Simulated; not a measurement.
# The substitutional impurity Br_F in YF3 (Pnma) at charge +1

Aim: the structure, spin and electronic states of Br_F in YF3 (Pnma) with charge +1. The model is a cell of 64 host atoms with 1 F taken out and 1 Br put in.

Calculated with an electronic-structure code; plane-wave PAW DFT, LDA and PBEsol; relaxation and single points of a defect supercell at fixed charge in a uniform background.

## 1. The structure

The cell holds 64 atoms: 16 Y, 47 F and 1 Br. Cell: a = 9.232 Å, b = 9.232 Å, c = 8.528 Å, α = 90.0°, β = 90.0°, γ = 86.1°. It derives from YF3 (space group Pnma). Nearest the centre at fractional (0.615, 0.449, 0.692): Br58 at 0.00 Å, Y40 at 2.26 Å, Y37 at 2.26 Å, Y36 at 2.26 Å, F47 at 2.46 Å, F42 at 2.52 Å, F28 at 2.53 Å, F60 at 2.53 Å. The cell carries charge +1.

Coordinates:

```xyz
64
Lattice="6.3014 6.7471 0.0000 -6.3014 6.7471 0.0000 0.0000 0.0000 8.5279" Properties=species:S:1:pos:R:3 pbc="T T T"
Y    -2.3294    5.0603    3.9861
Y     3.9720    5.0603    3.9861
Y    -0.8213    1.6868    1.8542
Y    -0.8213    8.4339    1.8542
Y     0.8213    5.0603    2.4098
Y     0.8213   11.8074    2.4098
Y    -3.9720    8.4339    0.2778
Y     2.3294    8.4339    0.2778
F     1.0467    2.9475    1.6414
F     1.0467    9.6946    1.6414
F     2.1040    3.7996    3.7734
F     2.1040   10.5467    3.7734
F    -2.1040    7.1732    0.4906
F     4.1974    7.1732    0.4906
F    -1.0467    6.3210    2.6225
F     5.2548    6.3210    2.6225
F    -3.0194    8.4339    2.4854
F     3.2820    8.4339    2.4854
F    -0.1313    5.0603    0.3534
F    -0.1313   11.8074    0.3534
F     0.1313    1.6868    3.9105
F     0.1313    8.4339    3.9105
F    -3.2820    5.0603    1.7786
F     3.0194    5.0603    1.7786
F    -5.2548    7.1732    1.6414
F     1.0467    7.1732    1.6414
F    -4.1974    6.3210    3.7734
F     2.1040    6.3210    3.7734
F    -2.1040    2.9475    0.4906
F    -2.1040    9.6946    0.4906
F    -1.0467    3.7996    2.6225
F    -1.0467   10.5467    2.6225
Y    -2.3294    5.0603    8.2501
Y     3.9720    5.0603    8.2501
Y    -0.8213    1.6868    6.1181
Y    -0.8213    8.4339    6.1181
Y     0.8213    5.0603    6.6737
Y     0.8213   11.8074    6.6737
Y    -3.9720    8.4339    4.5417
Y     2.3294    8.4339    4.5417
F     1.0467    2.9475    5.9053
F     1.0467    9.6946    5.9053
F     2.1040    3.7996    8.0373
F     2.1040   10.5467    8.0373
F    -2.1040    7.1732    4.7545
F     4.1974    7.1732    4.7545
F    -1.0467    6.3210    6.8865
F     5.2548    6.3210    6.8865
F    -3.0194    8.4339    6.7493
F     3.2820    8.4339    6.7493
F    -0.1313    5.0603    4.6173
F    -0.1313   11.8074    4.6173
F     0.1313    1.6868    8.1745
F     0.1313    8.4339    8.1745
F    -3.2820    5.0603    6.0425
F     3.0194    5.0603    6.0425
F    -5.2548    7.1732    5.9053
Br    1.0467    7.1732    5.9053
F    -4.1974    6.3210    8.0373
F     2.1040    6.3210    8.0373
F    -2.1040    2.9475    4.7545
F    -2.1040    9.6946    4.7545
F    -1.0467    3.7996    6.8865
F    -1.0467   10.5467    6.8865
```

The host's dielectric constants go in as inputs: (2.84, 2.78, 2.71) for the electrons alone, (9.26, 9.05, 12.51) with the ions, computed on the host (DFPT, LDA).

The cell's shortest repeat is 8.5 Å.

Spin is on, and the cell's moment is fixed at 1 μB.

## 2. Relaxing the atoms, LDA

Each atom starts 0.05 Å or so off its site in a random direction. Forces are taken at one point at (¼, ¼, ¼). The cell holds 1 electron fewer than the neutral one, with a uniform background that keeps it neutral on the whole. The electron count is odd, so at least one spin is unpaired; this run locks the moment at 1 μB.

The input, qp1_M1.relax/input.yaml:

```yaml
crystal:
  lattice:
    - [6.30141273, 6.74710329, 0.0]
    - [-6.30141273, 6.74710329, 0.0]
    - [0.0, 0.0, 4.26393379]
  atoms:
    - { symbol: "Y", position: [0.19016964, 0.55983036, 0.93484724] }
    - { symbol: "Y", position: [0.69016964, 0.05983036, 0.93484724] }
    - { symbol: "Y", position: [0.05983036, 0.19016964, 0.43484724] }
    - { symbol: "Y", position: [0.55983036, 0.69016964, 0.43484724] }
    - { symbol: "Y", position: [0.44016964, 0.30983036, 0.56515276] }
    - { symbol: "Y", position: [0.94016964, 0.80983036, 0.56515276] }
    - { symbol: "Y", position: [0.30983036, 0.94016964, 0.06515276] }
    - { symbol: "Y", position: [0.80983036, 0.44016964, 0.06515276] }
    - { symbol: F, position: [0.30147525, 0.1353757, 0.38494932] }
    - { symbol: F, position: [0.80147525, 0.6353757, 0.38494932] }
    - { symbol: F, position: [0.44852475, 0.1146243, 0.88494932] }
    - { symbol: F, position: [0.94852475, 0.6146243, 0.88494932] }
    - { symbol: F, position: [0.3646243, 0.69852475, 0.11505068] }
    - { symbol: F, position: [0.8646243, 0.19852475, 0.11505068] }
    - { symbol: F, position: [0.3853757, 0.55147525, 0.61505068] }
    - { symbol: F, position: [0.8853757, 0.05147525, 0.61505068] }
    - { symbol: F, position: [0.38542102, 0.86457898, 0.58287999] }
    - { symbol: F, position: [0.88542102, 0.36457898, 0.58287999] }
    - { symbol: F, position: [0.36457898, 0.38542102, 0.08287998] }
    - { symbol: F, position: [0.86457898, 0.88542102, 0.08287998] }
    - { symbol: F, position: [0.13542102, 0.11457898, 0.91712002] }
    - { symbol: F, position: [0.63542102, 0.61457898, 0.91712002] }
    - { symbol: F, position: [0.11457898, 0.63542102, 0.41712002] }
    - { symbol: F, position: [0.61457898, 0.13542102, 0.41712002] }
    - { symbol: F, position: [0.1146243, 0.94852475, 0.38494932] }
    - { symbol: F, position: [0.6146243, 0.44852475, 0.38494932] }
    - { symbol: F, position: [0.1353757, 0.80147525, 0.88494932] }
    - { symbol: F, position: [0.6353757, 0.30147525, 0.88494932] }
    - { symbol: F, position: [0.05147525, 0.3853757, 0.11505068] }
    - { symbol: F, position: [0.55147525, 0.8853757, 0.11505068] }
    - { symbol: F, position: [0.19852475, 0.3646243, 0.61505068] }
    - { symbol: F, position: [0.69852475, 0.8646243, 0.61505068] }
  supercell: [1, 1, 2]
  defects: [{ substitution: { at: 57, symbol: Br } }]
total_charge: 1
basis:
  ecutwfc: 420
  xc_grid: 2
hamiltonian:
  xc: lda
kpoints:
  mp_grid: { grid: [1, 1, 1], shift: [0.25, 0.25, 0.25] }
magnetization:
  spin_polarized: true
  initial_magnetization: 1
  spin_locking: { lock_magnetization: hard }
scf:
  occupations: { method: fixed }
  max_iter: 60
output:
  forces: true
  charged_corrections: { epsilon: [2.84, 2.78, 2.71], static_epsilon: [9.26, 9.05, 12.51] }
relax:
  f_tol: 0.02
  max_steps: 80
  random_displacement: { amplitude: 0.05, seed: 2167 }
checkpoint:
  write: "../qp1_M1.relax.run"
  compress: false
  write_wavefunctions: true
  write_every: 100000
```

The run is started by

```sh
$ dft run input.yaml --threads 4 --pin off --max-ram 6594MiB --backend cpu --events-out ev --progress --plain --runs-dir out
```

Numbers of over 12 decimals in the logs are rounded to 6 here.

What it wrote:

```text
[... repeated set-up lines and file paths are left out, and long positions are rounded to six places ...]
Engine: dft, aarch64-unknown-linux-gnu
Pseudopotentials: kind: paw
Pseudopotential: Y, paw, valence charge 11, recommended cutoff 420 eV (normal), Y.paw
Pseudopotential: F, paw, valence charge 7, recommended cutoff 420 eV (normal), F.paw
Pseudopotential: Br, paw, valence charge 7, recommended cutoff 420 eV (normal), Br.paw
Functional definition: SPW92
  exchange = slater_x
  correlation = pw_c
Crystal: 64 atoms, lattice volume = 725.146 Å³
Basis set: ecut = 420 eV, 14155 PW (Γ), exchange–correlation on 128×128×120 points (8 copies of the dense FFT grid, shifted against one another)
Bands: 320, of which v1, the nominal top of the filled ones, is band 256 counted from 1 (255 counted from 0)
Symmetry: 1 space group operations
k-points: 1
Non-local potential: Y, projectors of the file, l = 0: 3, l = 1: 2, l = 2: 2, l = 3: 1
Non-local potential: F, projectors of the file, l = 0: 2, l = 1: 2, l = 2: 1
Non-local potential: Br, projectors of the file, l = 0: 2, l = 1: 2, l = 2: 2
PAW form: soft (Blöchl's): semilocal exchange-correlation on the pseudo side does not see the compensation charge
PAW frozen core: Y, regenerated for the run's functional, and the local potential with it (the file was generated under x = pbe(κ = 0.804, μ = 0.219515), c = pbe(β = 0.066725))
PAW frozen core: F, regenerated for the run's functional, and the local potential with it (the file was generated under x = pbe(κ = 0.804, μ = 0.219515), c = pbe(β = 0.066725))
PAW frozen core: Br, regenerated for the run's functional, and the local potential with it (the file was generated under x = pbe(κ = 0.804, μ = 0.219515), c = pbe(β = 0.066725))
PAW one-centre angular grid: Y, 590 points (default); XC on 64 Gauss nodes
PAW one-centre angular grid: F, 110 points (default); XC on 64 Gauss nodes
PAW one-centre angular grid: Br, 110 points (default); XC on 64 Gauss nodes
Initial density: superposition of atomic densities (chi_scale 0.1, normalization cell, long waves kept (reshape's long-wave potential 0.24 eV rms))
Starting moments: Σ|m| = 1 μB on 64 of 64 sites
Initial wavefunctions: pseudopotential atomic-orbital guess
Functional: x = slater, c = lda
SCF iter   1: F=—  HF=-100093.985053 eV  |F-HF|=—  |Δ(HF+E_count)|=         —  Δρ=5.70e-2 (↑5.42e-2 ↓5.70e-2)  dr2=9.10e1  dr2_m=2.87e-1  M=1.000 μB ∫|m|=1.069 μB  β_m=0.30  ethr=3.10e-3  ⟨swp⟩=5.0  Hψ=1948  notcnv=0  defer=122
preconditioner: auto → Resta (q_TF=auto, 2.574 Å⁻¹)  ε∞=4.4  [insulator: Δε(μ)=0.113 eV  Ē_g=16.279 eV  n_scr=202 (ndim 8)  ℏωp=30.2 eV  f_vac=0.000  ε∞_Penn≈4.4]
spin=Collinear: Resta preconditioning applied to the charge; magnetization (m = ρ↑ − ρ↓) channel mixes plain (no charge-response kernel on spin).
SCF iter   2: F=—  HF=-100074.434961 eV  |F-HF|=—  |Δ(HF+E_count)|=    1.96e1  Δρ=2.56e-2 (↑2.32e-2 ↓2.56e-2)  dr2=2.31e1  dr2_m=1.64e-1  M=1.000 μB ∫|m|=1.092 μB  β_m=0.40  ethr=3.10e-3  ⟨swp⟩=3.0  Hψ=1052  notcnv=0  defer=124
SCF iter   3: F=—  HF=-100068.001188 eV  |F-HF|=—  |Δ(HF+E_count)|=    6.43e0  Δρ=2.26e-2 (↑1.10e-2 ↓2.26e-2)  dr2=1.03e1  dr2_m=4.90e-1  M=1.000 μB ∫|m|=1.111 μB  β_m=0.43  ethr=3.10e-3  ⟨swp⟩=3.0  Hψ=1210  notcnv=0  defer=123
SCF iter   4: F=—  HF=-100066.500544 eV  |F-HF|=—  |Δ(HF+E_count)|=    1.50e0  Δρ=1.20e-2 (↑6.33e-3 ↓1.20e-2)  dr2=2.75e0  dr2_m=1.34e-1  M=1.000 μB ∫|m|=1.105 μB  β_m=0.45  ethr=2.01e-3  ⟨swp⟩=2.0  Hψ=791  notcnv=0  defer=125
SCF iter   5: F=—  HF=-100065.797861 eV  |F-HF|=—  |Δ(HF+E_count)|=   7.03e-1  Δρ=7.84e-3 (↑2.85e-3 ↓7.84e-3)  dr2=7.66e-1  dr2_m=8.51e-2  M=1.000 μB ∫|m|=1.104 μB  β_m=0.64  ethr=5.38e-4  ⟨swp⟩=3.0  Hψ=1207  notcnv=0  defer=125
SCF iter   6: F=—  HF=-100065.677515 eV  |F-HF|=—  |Δ(HF+E_count)|=   1.20e-1  Δρ=4.61e-3 (↑1.41e-3 ↓4.61e-3)  dr2=2.79e-1  dr2_m=2.98e-2  M=1.000 μB ∫|m|=1.091 μB  β_m=0.65  ethr=1.50e-4  ⟨swp⟩=3.5  Hψ=816  notcnv=0  defer=125
SCF iter   7: F=—  HF=-100065.628066 eV  |F-HF|=—  |Δ(HF+E_count)|=   4.94e-2  Δρ=2.31e-3 (↑4.73e-4 ↓2.31e-3)  dr2=7.43e-2  dr2_m=8.06e-3  M=1.000 μB ∫|m|=1.083 μB  β_m=0.67  ethr=5.45e-5  ⟨swp⟩=2.5  Hψ=857  notcnv=0  defer=125
SCF iter   8: F=—  HF=-100065.616253 eV  |F-HF|=—  |Δ(HF+E_count)|=   1.18e-2  Δρ=1.29e-3 (↑3.33e-4 ↓1.29e-3)  dr2=2.47e-2  dr2_m=2.62e-3  M=1.000 μB ∫|m|=1.077 μB  β_m=0.61  ethr=1.45e-5  ⟨swp⟩=2.5  Hψ=727  notcnv=0  defer=125
SCF iter   9: F=—  HF=-100065.612558 eV  |F-HF|=—  |Δ(HF+E_count)|=   3.70e-3  Δρ=4.26e-4 (↑1.16e-4 ↓4.26e-4)  dr2=2.43e-3  dr2_m=2.89e-4  M=1.000 μB ∫|m|=1.074 μB  β_m=0.70  ethr=4.83e-6  ⟨swp⟩=2.0  Hψ=542  notcnv=0  defer=125
SCF iter  10: F=—  HF=-100065.613612 eV  |F-HF|=—  |Δ(HF+E_count)|=   1.05e-3  Δρ=6.26e-4 (↑1.09e-4 ↓6.26e-4)  dr2=4.37e-3  dr2_m=6.39e-4  M=1.000 μB ∫|m|=1.075 μB  β_m=0.70  ethr=4.76e-7  ⟨swp⟩=2.0  Hψ=968  notcnv=0  defer=125
SCF iter  11: F=—  HF=-100065.613882 eV  |F-HF|=—  |Δ(HF+E_count)|=   2.70e-4  Δρ=6.34e-4 (↑7.85e-5 ↓6.34e-4)  dr2=5.26e-3  dr2_m=6.54e-4  M=1.000 μB ∫|m|=1.076 μB  β_m=0.54  ethr=4.76e-7  ⟨swp⟩=2.0  Hψ=922  notcnv=0  defer=125
SCF iter  12: F=—  HF=-100065.613538 eV  |F-HF|=—  |Δ(HF+E_count)|=   3.43e-4  Δρ=3.98e-4 (↑4.19e-5 ↓3.98e-4)  dr2=2.07e-3  dr2_m=2.50e-4  M=1.000 μB ∫|m|=1.075 μB  β_m=0.48  ethr=4.76e-7  ⟨swp⟩=1.5  Hψ=521  notcnv=0  defer=125
SCF iter  13: F=—  HF=-100065.613371 eV  |F-HF|=—  |Δ(HF+E_count)|=   1.67e-4  Δρ=9.35e-5 (↑1.77e-5 ↓9.35e-5)  dr2=1.23e-4  dr2_m=1.28e-5  M=1.000 μB ∫|m|=1.075 μB  β_m=0.56  ethr=4.04e-7  ⟨swp⟩=1.0  Hψ=520  notcnv=0  defer=125
SCF iter  14: F=—  HF=-100065.613364 eV  |F-HF|=—  |Δ(HF+E_count)|=   7.09e-6  Δρ=4.89e-5 (↑5.64e-6 ↓4.89e-5)  dr2=2.97e-5  dr2_m=3.93e-6  M=1.000 μB ∫|m|=1.075 μB  β_m=0.54  ethr=2.41e-8  ⟨swp⟩=1.5  Hψ=526  notcnv=0  defer=125
SCF iter  15: F=—  HF=-100065.613362 eV  |F-HF|=—  |Δ(HF+E_count)|=   1.45e-6  Δρ=1.76e-5 (↑2.75e-6 ↓1.76e-5)  dr2=4.14e-6  dr2_m=4.63e-7  M=1.000 μB ∫|m|=1.075 μB  β_m=0.56  ethr=1.96e-9  ⟨swp⟩=3.5  Hψ=1451  notcnv=0
SCF iter  16: F=—  HF=-100065.613362 eV  |F-HF|=—  |Δ(HF+E_count)|=   2.19e-7  Δρ=6.57e-6 (↑1.38e-6 ↓6.57e-6)  dr2=4.80e-7  dr2_m=6.98e-8  M=1.000 μB ∫|m|=1.075 μB  β_m=0.55  ethr=8.10e-10  ⟨swp⟩=2.5  Hψ=1128  notcnv=0
SCF iter  17: F=-100065.613362 eV  HF=-100065.613362 eV  |F-HF|=8.24e-8  |Δ(HF+E_count)|=   1.99e-8  Δρ=2.78e-6 (↑8.77e-7 ↓2.78e-6)  dr2=1.00e-7  dr2_m=1.22e-8  M=1.000 μB ∫|m|=1.075 μB  ethr=9.40e-11  ⟨swp⟩=2.0  Hψ=1031  notcnv=0
SCF 1 converged in 17 iterations: F = -100065.613362 eV  dr2 = 1.00e-7
[...]
relax step   5: F+E_penalty+E_count = -100071.11735404 eV  Δ(F+E_penalty+E_count) = -1.905e-2 eV  max|allowed force component| = 7.874e-2 eV/Å  Δτ_max = 0.0970 Å  (8 SCF iters, dr2 threshold 2.06e-6 eV, accepted)
relax step   6: F+E_penalty+E_count = -100071.12284459 eV  Δ(F+E_penalty+E_count) = -5.491e-3 eV  max|allowed force component| = 4.569e-2 eV/Å  Δτ_max = 0.0421 Å  (8 SCF iters, dr2 threshold 6.55e-7 eV, accepted)
SCF iter   1: F=—  HF=-100071.125887 eV  |F-HF|=—  |Δ(HF+E_count)|=         —  Δρ=7.63e-4 (↑6.15e-4 ↓7.63e-4)  dr2=8.77e-3  dr2_m=5.95e-4  M=1.000 μB ∫|m|=1.072 μB  β_m=0.30  ethr=1.22e-5  ⟨swp⟩=7.0  Hψ=1396  notcnv=0  defer=125
SCF iter   2: F=—  HF=-100071.124309 eV  |F-HF|=—  |Δ(HF+E_count)|=   1.58e-3  Δρ=5.06e-4 (↑4.13e-4 ↓5.06e-4)  dr2=3.74e-3  dr2_m=3.00e-4  M=1.000 μB ∫|m|=1.072 μB  β_m=0.57  ethr=1.72e-6  ⟨swp⟩=2.0  Hψ=1073  notcnv=0  defer=125
SCF iter   3: F=—  HF=-100071.123225 eV  |F-HF|=—  |Δ(HF+E_count)|=   1.08e-3  Δρ=1.10e-4 (↑8.25e-5 ↓1.10e-4)  dr2=1.80e-4  dr2_m=1.04e-5  M=1.000 μB ∫|m|=1.073 μB  β_m=0.56  ethr=7.32e-7  ⟨swp⟩=3.0  Hψ=1037  notcnv=0  defer=125
SCF iter   4: F=—  HF=-100071.123183 eV  |F-HF|=—  |Δ(HF+E_count)|=   4.17e-5  Δρ=3.82e-5 (↑3.37e-5 ↓3.82e-5)  dr2=2.15e-5  dr2_m=1.14e-6  M=1.000 μB ∫|m|=1.073 μB  β_m=0.69  ethr=3.53e-8  ⟨swp⟩=2.5  Hψ=1071  notcnv=0  defer=124
SCF iter   5: F=—  HF=-100071.124513 eV  |F-HF|=—  |Δ(HF+E_count)|=   1.33e-3  Δρ=1.62e-5 (↑1.40e-5 ↓1.62e-5)  dr2=4.27e-6  dr2_m=4.78e-8  M=1.000 μB ∫|m|=1.073 μB  β_m=0.61  ethr=4.21e-9  ⟨swp⟩=2.0  Hψ=1031  notcnv=0  defer=120
SCF iter   6: F=—  HF=-100071.124513 eV  |F-HF|=—  |Δ(HF+E_count)|=   9.12e-7  Δρ=5.51e-6 (↑4.14e-6 ↓5.51e-6)  dr2=4.01e-7  dr2_m=2.59e-8  M=1.000 μB ∫|m|=1.073 μB  β_m=0.74  ethr=8.35e-10  ⟨swp⟩=2.5  Hψ=1000  notcnv=0  defer=120
iter 7 did not close the SCF: its close was put off for a magnetic moment that had not settled (scf_convergence_deferred on its scf_iter line)
SCF iter   7: F=-100071.124513 eV  HF=-100071.124513 eV  |F-HF|=3.31e-8  |Δ(HF+E_count)|=   9.14e-9  Δρ=2.11e-6 (↑1.62e-6 ↓2.11e-6)  dr2=6.22e-8  dr2_m=1.74e-9  M=1.000 μB ∫|m|=1.073 μB  β_m=0.73  ethr=1.96e-11  ⟨swp⟩=4.5  Hψ=1958  notcnv=0
SCF iter   8: F=-100071.124513 eV  HF=-100071.124513 eV  |F-HF|=1.06e-8  |Δ(HF+E_count)|=   5.24e-9  Δρ=9.60e-7 (↑8.58e-7 ↓9.60e-7)  dr2=1.44e-8  dr2_m=2.70e-10  M=1.000 μB ∫|m|=1.073 μB  ethr=1.22e-11  ⟨swp⟩=1.5  Hψ=1791  notcnv=0
SCF 7 converged in 8 iterations: F = -100071.124513 eV  dr2 = 1.44e-8
relax step   7: F+E_penalty+E_count = -100071.12451254 eV  Δ(F+E_penalty+E_count) = -1.668e-3 eV  max|allowed force component| = 9.221e-3 eV/Å  Δτ_max = 0.0252 Å  (8 SCF iters, accepted)
NSCF: frozen V_eff on 1 k-points
the band table was solved once a step of the walk had ended and its energy, with any forces and stress, was formed, with the checks that follow a solve (2711 applications of the Hamiltonian). They found nothing against the state; [...]
SCF converged after 8 iterations
Stability checked in part: among states of this total moment the steps that led to this state did not find it unstable. No probe was made; neither looks for a lower state of another moment (fixed_total_moment; see scf.lower_state_search)
Magnetization: 1.0000 μB (256.0000 up, 255.0000 down)
Absolute magnetization: 1.0619 μB (∫|ρ↑−ρ↓|, with the PAW one-centre terms)
Spin contamination: 0.0009 ħ² per cell (⟨S²⟩ above its minimum at these occupations)
Per-site moments (μB) at R_I (Å): [(0.000125249, 0.913121), (-7.575282362602551e-5, 0.931117), (1.1281184617620124e-5, 0.918847), [... 61 left out ...]
Free energy (F): -100071.124513 eV
Harris-Foulkes:  -100071.124513 eV  (|F-HF|=1.06e-8)
Internal energy: -100071.124513 eV  (E = F + TS)
E sigma→0 (E₀):  -100071.124513 eV
Fermi energy:    7.240431 (↑ 7.240431, ↓ 7.165875) eV
--- Per-component energies (eV) ---
  E_band       = -2244.322664
  E_kinetic    = 14724.464410
  E_local      = -31562.629262  (includes V_loc(G=0)·N_el)
  E_nonlocal   = 4489.254288
  E_hartree    = 11127.593809
  E_xc         = -6711.042996
  E_vxc        = -8074.971017  (∫ρ·V_xc dr)
  E_paw        = -54570.971556  (= ΣΔE_a)
  E_vpaw       = -4075.724167  (= ΣTr[D̂ρ^β])
  E_aug_tail   = 0.095313  (compensation charges beyond the density's cutoff)
  E_ewald      = -37578.691232
  E_core_change = 10.802715  (= ΣΔE_core)
  E_smearing   = -0.000000  (= −TS)
  E_closure    = -0.000000  (closes the sum)
  E_deformation_potential = 17.937041  (in the stress; not in F)
  Σ components = -100071.124513   (vs F -100071.124513, Δ=0.00e0)
--- Forces (eV/Å), atoms counted from 1 ---
  atom   1  Y      0.00503824    -0.00226677     0.00346073
  atom   2  Y      0.00342858    -0.00498939     0.00222540
  [... 19 atoms left out ...]
  atom  22  F     -0.00310056     0.00052347    -0.00237615
  [... 5 atoms left out ...]
  atom  28  F     -0.00187759     0.00032720     0.00066529
  [... 7 atoms left out ...]
  atom  36  Y      0.00053332     0.00314206    -0.00171138
  atom  37  Y      0.00523411    -0.00257150    -0.00922118
  [... 2 atoms left out ...]
  atom  40  Y     -0.00180104     0.00138192     0.00293197
  [... 1 atom left out ...]
  atom  42  F     -0.00118972     0.00326221     0.00148473
  [... 4 atoms left out ...]
  atom  47  F     -0.00188461     0.00419774    -0.00374902
  [... 2 atoms left out ...]
  atom  50  F      0.00531436     0.00186020     0.00669519
  [... 7 atoms left out ...]
  atom  58  Br    -0.00449044    -0.00257486    -0.00627012
  [... 1 atom left out ...]
  atom  60  F      0.00528851    -0.00319422     0.00853589
  [... 4 atoms left out ...]
  max |Σ_I F_I| component: 1.89e-5 eV/Å
--- Charged-cell corrections in eV (Makov–Payne, q = +1.000 e, ε = [9.260, 9.050, 12.510]) ---
  F (periodic)     = -100071.124513  (uncorrected; the corrections below are reported, never added to it)
  E_corr1          = +0.219743  (monopole, q²α_M/2ε̄L, of the cell on which ε is isotropic)
  F Makov-Payne    = -100070.904769  (F + E_corr1; no measured alignment; for a localised charge, not one spread in a band: unchecked)
  no potential alignment in this run, which stands beside a crystal: run the host's input off dft write-host-input, and read the two finished runs by dft place-levels (neither reads a slab, a wire or a sheet, whose cell leaves a vacuum)
--- Band table (eV) ---
  k-point 0 ↑: bands = ["-32.2837", "-32.1811", "-32.0808", "-32.0772", [... 312 left out ...] "16.4290", "16.4651", "16.5005", "16.5157"]
  k-point 0 ↓: bands = ["-32.2828", "-32.1818", "-32.0818", "-32.0778", [... 312 left out ...] "16.4323", "16.4680", "16.5069", "16.5196"]
--- Relaxed structure (7 steps of the walk, 7 accepted, 0 SCFs on fresh bases) ---
  F+E_penalty+E_count = -100071.12451254 eV   max|allowed force component| = 9.221e-3 eV/Å
  atoms:
    - { symbol: Y, position: [0.199992, 0.562868, 0.470712] }
    - { symbol: Y, position: [0.690628, 0.061799, 0.468873] }
    [... 19 atoms left out ...]
    - { symbol: F, position: [0.629463, 0.614926, 0.461746] }
    [... 5 atoms left out ...]
    - { symbol: F, position: [0.639066, 0.307762, 0.427668] }
    [... 7 atoms left out ...]
    - { symbol: Y, position: [0.557289, 0.703790, 0.725445] }
    - { symbol: Y, position: [0.405181, 0.292496, 0.806371] }
    [... 2 atoms left out ...]
    - { symbol: Y, position: [0.828042, 0.460285, 0.485713] }
    [... 1 atom left out ...]
    - { symbol: F, position: [0.802866, 0.639542, 0.681233] }
    [... 4 atoms left out ...]
    - { symbol: F, position: [0.383385, 0.545787, 0.812151] }
    [... 2 atoms left out ...]
    - { symbol: F, position: [0.892204, 0.363712, 0.803485] }
    [... 7 atoms left out ...]
    - { symbol: Br, position: [0.633953, 0.407805, 0.696654] }
    [... 1 atom left out ...]
    - { symbol: F, position: [0.626373, 0.300438, 0.952819] }
    [... 4 atoms left out ...]
```

Wall time 3.1 min (4 threads of Arm Neoverse V1, shared host); peak memory 2.6 GiB; 12 min of CPU time.

[end of part 1 of 2]

[Logs are printed without paths, hosts, clocks, repeated set-up lines and the standing remarks that a program may print on its own settings, such as how far it seeks lower states.]

[Hosts, paths, dates, database ids (printed as entryN), source tags and the programs' standing remarks are cut or masked in the printed files.]

[A defect's name tells the site on which it was built; relaxed atoms can leave that site.]

[For some hosts the program warned that the k-mesh of the response run may be too coarse for force constants and the static dielectric constant; such warnings are not shown here.]
